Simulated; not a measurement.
# V_F (site 1) in YF3 (Pnma): charge-transition levels and formation energies

Aim: at which Fermi levels does V_F (site 1) in YF3 (Pnma) change its charge? The model is a cell of 64 host atoms with 1 F taken out.

Program: an electronic-structure code. Level of theory: place-levels on LDA runs: charge-transition levels and formation energies with image-charge correction and potential alignment at the atomic sites. Results are calculated unless marked as measured.

## (1) The starting structure

The cell holds 63 atoms: 16 Y and 47 F. Cell: a = 9.232 Å, b = 9.232 Å, c = 8.528 Å, α = 90.0°, β = 90.0°, γ = 86.1°. It derives from YF3 (space group Pnma). Nearest the centre at fractional (0.365, 0.385, 0.541): Y37 at 2.27 Å, Y1 at 2.29 Å, Y5 at 2.40 Å, F15 at 2.53 Å, F31 at 2.53 Å, F28 at 2.70 Å, F11 at 2.70 Å, F57 at 2.74 Å.

Screening for the image-charge correction: ε∞ = (2.84, 2.78, 2.71), ε0 = (9.26, 9.05, 12.51), computed on the host (DFPT, LDA).

The cell's shortest repeat is 8.5 Å.

## (2) What was run first

A transition level is the Fermi level at which two charge states cost the same, so each charge needs its own total energy, at its own relaxed structure.

Random displacements of about 0.08 Å break the site symmetry at the start, so that the relaxation can reach a distorted minimum if there is one. Forces are taken at one point at (¼, ¼, ¼). The cell holds 1 electron more than the neutral one, with a uniform background that keeps it neutral on the whole.

One state's input; the others differ in charge, spin, start and seed, and in occupations where the table says so.

qm1.relax/input.yaml

```yaml
crystal:
  lattice:
    - [6.30141274, 6.74710323, 0.0]
    - [-6.30141274, 6.74710323, 0.0]
    - [0.0, 0.0, 8.52786762]
  atoms:
    - { symbol: "Y", position: [0.19016963, 0.55983037, 0.46742362] }
    - { symbol: "Y", position: [0.69016963, 0.05983037, 0.46742362] }
    - { symbol: "Y", position: [0.05983037, 0.19016963, 0.21742362] }
    - { symbol: "Y", position: [0.55983037, 0.69016963, 0.21742362] }
    - { symbol: "Y", position: [0.44016963, 0.30983037, 0.28257638] }
    - { symbol: "Y", position: [0.94016963, 0.80983037, 0.28257638] }
    - { symbol: "Y", position: [0.30983037, 0.94016963, 0.03257638] }
    - { symbol: "Y", position: [0.80983037, 0.44016963, 0.03257638] }
    - { symbol: F, position: [0.30147526, 0.1353757, 0.19247466] }
    - { symbol: F, position: [0.80147526, 0.6353757, 0.19247466] }
    - { symbol: F, position: [0.44852474, 0.1146243, 0.44247466] }
    - { symbol: F, position: [0.94852474, 0.6146243, 0.44247466] }
    - { symbol: F, position: [0.3646243, 0.69852474, 0.05752534] }
    - { symbol: F, position: [0.8646243, 0.19852474, 0.05752534] }
    - { symbol: F, position: [0.3853757, 0.55147526, 0.30752534] }
    - { symbol: F, position: [0.8853757, 0.05147526, 0.30752534] }
    - { symbol: F, position: [0.38542103, 0.86457897, 0.29143999] }
    - { symbol: F, position: [0.88542103, 0.36457897, 0.29143999] }
    - { symbol: F, position: [0.36457897, 0.38542103, 0.04143999] }
    - { symbol: F, position: [0.86457897, 0.88542103, 0.04143999] }
    - { symbol: F, position: [0.13542103, 0.11457897, 0.45856001] }
    - { symbol: F, position: [0.63542103, 0.61457897, 0.45856001] }
    - { symbol: F, position: [0.11457897, 0.63542103, 0.20856001] }
    - { symbol: F, position: [0.61457897, 0.13542103, 0.20856001] }
    - { symbol: F, position: [0.1146243, 0.94852474, 0.19247466] }
    - { symbol: F, position: [0.6146243, 0.44852474, 0.19247466] }
    - { symbol: F, position: [0.1353757, 0.80147526, 0.44247466] }
    - { symbol: F, position: [0.6353757, 0.30147526, 0.44247466] }
    - { symbol: F, position: [0.05147526, 0.3853757, 0.05752534] }
    - { symbol: F, position: [0.55147526, 0.8853757, 0.05752534] }
    - { symbol: F, position: [0.19852474, 0.3646243, 0.30752534] }
    - { symbol: F, position: [0.69852474, 0.8646243, 0.30752534] }
    - { symbol: "Y", position: [0.19016963, 0.55983037, 0.96742362] }
    - { symbol: "Y", position: [0.69016963, 0.05983037, 0.96742362] }
    - { symbol: "Y", position: [0.05983037, 0.19016963, 0.71742362] }
    - { symbol: "Y", position: [0.55983037, 0.69016963, 0.71742362] }
    - { symbol: "Y", position: [0.44016963, 0.30983037, 0.78257638] }
    - { symbol: "Y", position: [0.94016963, 0.80983037, 0.78257638] }
    - { symbol: "Y", position: [0.30983037, 0.94016963, 0.53257638] }
    - { symbol: "Y", position: [0.80983037, 0.44016963, 0.53257638] }
    - { symbol: F, position: [0.30147526, 0.1353757, 0.69247466] }
    - { symbol: F, position: [0.80147526, 0.6353757, 0.69247466] }
    - { symbol: F, position: [0.44852474, 0.1146243, 0.94247466] }
    - { symbol: F, position: [0.94852474, 0.6146243, 0.94247466] }
    - { symbol: F, position: [0.3646243, 0.69852474, 0.55752534] }
    - { symbol: F, position: [0.8646243, 0.19852474, 0.55752534] }
    - { symbol: F, position: [0.3853757, 0.55147526, 0.80752534] }
    - { symbol: F, position: [0.8853757, 0.05147526, 0.80752534] }
    - { symbol: F, position: [0.38542103, 0.86457897, 0.79143999] }
    - { symbol: F, position: [0.88542103, 0.36457897, 0.79143999] }
    - { symbol: F, position: [0.86457897, 0.88542103, 0.54143999] }
    - { symbol: F, position: [0.13542103, 0.11457897, 0.95856001] }
    - { symbol: F, position: [0.63542103, 0.61457897, 0.95856001] }
    - { symbol: F, position: [0.11457897, 0.63542103, 0.70856001] }
    - { symbol: F, position: [0.61457897, 0.13542103, 0.70856001] }
    - { symbol: F, position: [0.1146243, 0.94852474, 0.69247466] }
    - { symbol: F, position: [0.6146243, 0.44852474, 0.69247466] }
    - { symbol: F, position: [0.1353757, 0.80147526, 0.94247466] }
    - { symbol: F, position: [0.6353757, 0.30147526, 0.94247466] }
    - { symbol: F, position: [0.05147526, 0.3853757, 0.55752534] }
    - { symbol: F, position: [0.55147526, 0.8853757, 0.55752534] }
    - { symbol: F, position: [0.19852474, 0.3646243, 0.80752534] }
    - { symbol: F, position: [0.69852474, 0.8646243, 0.80752534] }
  host:
    repeats: [1, 1, 2]
    atoms:
      - { symbol: "Y", position: [0.19016963, 0.55983037, 0.93484723] }
      - { symbol: "Y", position: [0.69016963, 0.05983037, 0.93484723] }
      # ... 30 more atoms of the perfect host
total_charge: -1
basis:
  ecutwfc: 420
  xc_grid: 2
hamiltonian:
  xc: lda
kpoints:
  mp_grid: { grid: [1, 1, 1], shift: [0.25, 0.25, 0.25] }
scf:
  occupations: { method: fixed }
  max_iter: 80
output:
  forces: true
  charged_corrections:
    epsilon: [2.84, 2.78, 2.71]
    static_epsilon: [9.26, 9.05, 12.51]
    defect_position: [0.364083, 0.385917, 0.542989]
relax:
  f_tol: 0.02
  max_steps: 80
  random_displacement: { amplitude: 0.08, seed: 183 }
checkpoint:
  write: "../qm1.relax.run"
  compress: false
  write_wavefunctions: true
  write_every: 100000
```

Run with:

```
$ dft run input.yaml --threads 4 --pin off --max-ram 6594MiB --backend cpu --events-out ev --progress --plain --runs-dir out
```

The run of this state that the levels use, under LDA:

qm1.point/input.yaml

```yaml
crystal:
  checkpoint: "../qm1.relax.run"
  host: checkpoint
total_charge: -1
basis:
  ecutwfc: 420
  xc_grid: 2
hamiltonian:
  xc: lda
kpoints:
  mp_grid: { grid: [1, 1, 1], shift: [0.25, 0.25, 0.25] }
scf:
  occupations: { method: fixed }
  max_iter: 80
output:
  forces: true
  eigenvalues: true
  charged_corrections:
    epsilon: [2.84, 2.78, 2.71]
    static_epsilon: [9.26, 9.05, 12.51]
    defect_position: [0.364083, 0.385917, 0.542989]
  eigenstates: { localisation: true }
  populations: true
  band_densities: [{ bands: [v1, v1] }, { bands: [c1, c1] }]
  write_density: true
  write_potential: true
  volumetric_format: npy
  elf: true
checkpoint:
  write: "../qm1.point.run"
  compress: false
  write_wavefunctions: false
  write_every: 100000
```

Relaxations under LDA at one point at (¼, ¼, ¼); times on 4 threads of Arm Neoverse V2, shared host:

```csv
charge,moment (μB),occupations,outcome,steps,largest displacement against the far atoms (Å),time
−1,0,fixed,converged,6,0.13,60 s
0,1,fixed,converged,5,0.05,99 s
+1,0,fixed,converged,4,0.26,41 s
```

Single points under LDA at one point at (¼, ¼, ¼); times on 4 threads of Arm Neoverse V2, shared host:

```csv
charge,moment (μB),occupations,outcome,time
−1,0,fixed,converged,21 s
0,1,fixed,converged,49 s
+1,0,fixed,converged,19 s
```

Distances (Å) from the ideal centre to the nearest atoms after relaxation with LDA:

```csv
charge,moment (μB),1.,2.,3.,4.,5.,6.
−1,0,Y 2.14,Y 2.20,Y 2.31,F 2.57,F 2.58,F 2.74
0,1,Y 2.29,Y 2.31,Y 2.45,F 2.48,F 2.49,F 2.69
+1,0,F 2.30,F 2.30,Y 2.41,Y 2.44,Y 2.62,F 2.63
```

## (3) Levels against the band edges, LDA

A charged cell interacts with its images and the background, and its potential has another zero than the host's. place-levels removes the first by a point-charge model, screened by the static dielectric constant since the ions have relaxed around the charge, and the second by comparing potentials at atoms far from the defect.

The host is a run of the defect-free crystal in the same cutoffs, grids and k-points, so that basis and sampling errors cancel in part in the differences. The host is run in a cell of 32 atoms on a matching mesh. Its band edges are searched through the zone by a band path, so the gap is smaller than, or equal to, that on the mesh. Chemical potentials are energies per atom of F (F2 molecule), run with the same functional and cutoff.

levels.point.yaml

```yaml
host:
  run: host.point.run
states: [qm1.point.run, q0_M1.point.run, qp1.point.run]
geometry_from:
  qm1.point.run: qm1.relax.run
  q0_M1.point.run: q0_M1.relax.run
  qp1.point.run: qp1.relax.run
  host.point.run: host.relax.run
chemical_potentials:
  F:
    energy: -790.693682
    dataset: <sha256 of the dataset>
```

Run with:

```
$ dft place-levels levels.point.yaml -- --threads 4 --pin off --max-ram 6594MiB
```

Numbers of over 12 decimals in the logs are rounded to 6 here.

The program printed:

```text
[... repeated set-up lines and file paths are left out, and long positions are rounded to six places ...]
(+1/0) 5.916 eV above the valence edge, 2.166 eV under the conduction edge
(0/-1) 6.730 eV above the valence edge, 1.352 eV under the conduction edge
formation energy of charge +1: +1.081 eV with the Fermi level at the valence edge
formation energy of charge 0: +6.997 eV with the Fermi level at the valence edge
formation energy of charge -1: +13.727 eV with the Fermi level at the valence edge
  edges by lda, gap 8.082 eV; the host is sampled to repeats of 12.57 Å
  the defect's cells are sampled to repeats of 12.57 Å, like sampling
  charge +1: -97380.4194 eV with its correction of +0.069 eV, at epsilon [9.26, 9.05, 12.51], aligned at sites: -0.1506 eV, mean over 37 atomic sites at or beyond 4.26 Å from the host's site at [0.3646, 0.3854, 0.5414] by the defect at [0.3641, 0.3859, [...]
  charge 0: +0.000 eV for its dipole among its images, +0.000 omitted
  charge -1: -97356.1722 eV with its correction of +0.292 eV, at epsilon [9.26, 9.05, 12.51], aligned at sites: -0.0718 eV, mean over 37 atomic sites at or beyond 4.26 Å from the host's site at [0.3646, 0.3854, 0.5414] by the defect at [0.3641, 0.3859, [...]
  of states[2] (qp1.point.run): how wide its charge is, is not read beside other atoms or cores, and a band state would take no correction. [...]
  of states[0] (qm1.point.run): how wide its charge is, is not read beside other atoms or cores, and a band state would take no correction. [...]
```

Elapsed: 0.17 s, on 4 threads of Arm Neoverse V2, shared host.

Levels between the charges placed, in eV above the valence top:

```csv
,gap (eV),(+1/0),(0/−1)
LDA,8.08,5.92,6.73
```

Corrections by state:

```csv
charge,moment (μB),image terms and alignment (eV),band filling (eV),ε used,"over the lowest of its charge, as the program ranks them, band filling apart (eV)"
+1,0.0,0.069,-,"principal values (9.05, 9.26, 12.51)",0.000
0,1.0,0.000,-,-,0.000
−1,0.0,0.292,-,"principal values (9.05, 9.26, 12.51)",0.000
```

From the program's caveats on the states, each cut to its opening words:

- charge +1, −1: how wide its charge is, is not read beside other atoms or cores, and a band state would take no correction
- charge +1: its displacements don't fall off away from the defect: farther atoms stand 0.04 Å off the host's places
- charge −1: its displacements don't fall off away from the defect: farther atoms stand 0.021 Å off the host's places

The host's formation energy from the elements is -4.441 eV per atom; it sets how far the chemical potentials can move.

Limit set by the element alone; other compounds of these elements are not counted. Chemical potentials from the elements' reference states: F 0.00 eV, Y -17.76 eV. Formation energies (F-rich), with the Fermi level at the valence top and at the conduction bottom (gap 8.08 eV):

```csv
charge,at valence top (eV),at conduction bottom (eV),correction included (eV)
+1,1.08,9.16,0.07
0,7.00,7.00,0.00
−1,13.73,5.64,0.29
```

| Fermi level (eV) | lowest formation energy (eV) |
| --- | --- |
| 0.00 | 1.08 |
| 0.73 | 1.82 |
| 1.47 | 2.55 |
| 2.20 | 3.28 |
| 2.94 | 4.02 |
| 3.67 | 4.75 |
| 4.41 | 5.49 |
| 5.15 | 6.23 |
| 5.88 | 6.96 |
| 6.61 | 7.00 |
| 7.35 | 6.38 |
| 8.08 | 5.64 |

Limit set by the element alone; other compounds of these elements are not counted. Chemical potentials from the elements' reference states: Y 0.00 eV, F -5.92 eV. Formation energies (Y-rich), with the Fermi level at the valence top and at the conduction bottom (gap 8.08 eV):

```csv
charge,at valence top (eV),at conduction bottom (eV),correction included (eV)
+1,-4.84,3.24,0.07
0,1.08,1.08,0.00
−1,7.81,-0.28,0.29
```

(Fermi level (eV), lowest formation energy (eV)): (0.00, -4.84), (0.73, -4.11), (1.47, -3.37), (2.20, -2.64), (2.94, -1.90), (3.67, -1.17), (4.41, -0.43), (5.15, 0.31), (5.88, 1.04), (6.61, 1.08), (7.35, 0.46), (8.08, -0.28)

## (4) Results

```yaml
gap_of_the_host: 8.08 eV (LDA)
level_plus_1_over_0: 5.92 eV above the valence top
level_0_minus_1: 6.73 eV above the valence top
lowest_of_the_charges_placed_just_above_the_valence_top_0p02_ev: +1
lowest_of_the_charges_placed_just_below_the_conduction_bottom_0p02_ev: −1
lowest_formation_energy_at_mid_gap_of_the_charges_run_f_rich: 5.12 eV
lowest_formation_energy_at_mid_gap_of_the_charges_run_y_rich: -0.80 eV
```

**Reading.** Of the charges placed (−1, 0 and +1), the lowest changes at 5.92 eV (+1/0) and 6.73 eV (0/−1) above the valence top, in a gap of 8.08 eV. Charges above +1 and below −1 were not placed, so these runs say nothing of levels that involve them. States placed: +1 at 0 μB; 0 at 1 μB; −1 at 0 μB. Other spin states or structures, where not listed, weren't placed. Keep in mind: one k-point off the zone centre stands for the whole zone; the images are only 8.5 Å apart; LDA makes the gap too small and tends to spread out bound carriers; where a gas molecule sets a chemical potential or the host's formation energy, its binding is uncorrected.

[Logs are printed without paths, hosts, clocks, repeated set-up lines and the standing remarks that a program may print on its own settings, such as how far it seeks lower states.]

[Hosts, paths, dates, database ids (printed as entryN), source tags and the programs' standing remarks are cut or masked in the printed files.]

[Where a table of states has a column of steps, it counts the stored structures, which are thinned; the runs took as many ionic steps or more.]

[A defect's name tells the site on which it was built; relaxed atoms can leave that site.]

[For some hosts the program warned that the k-mesh of the response run may be too coarse for force constants and the static dielectric constant; such warnings are not shown here.]
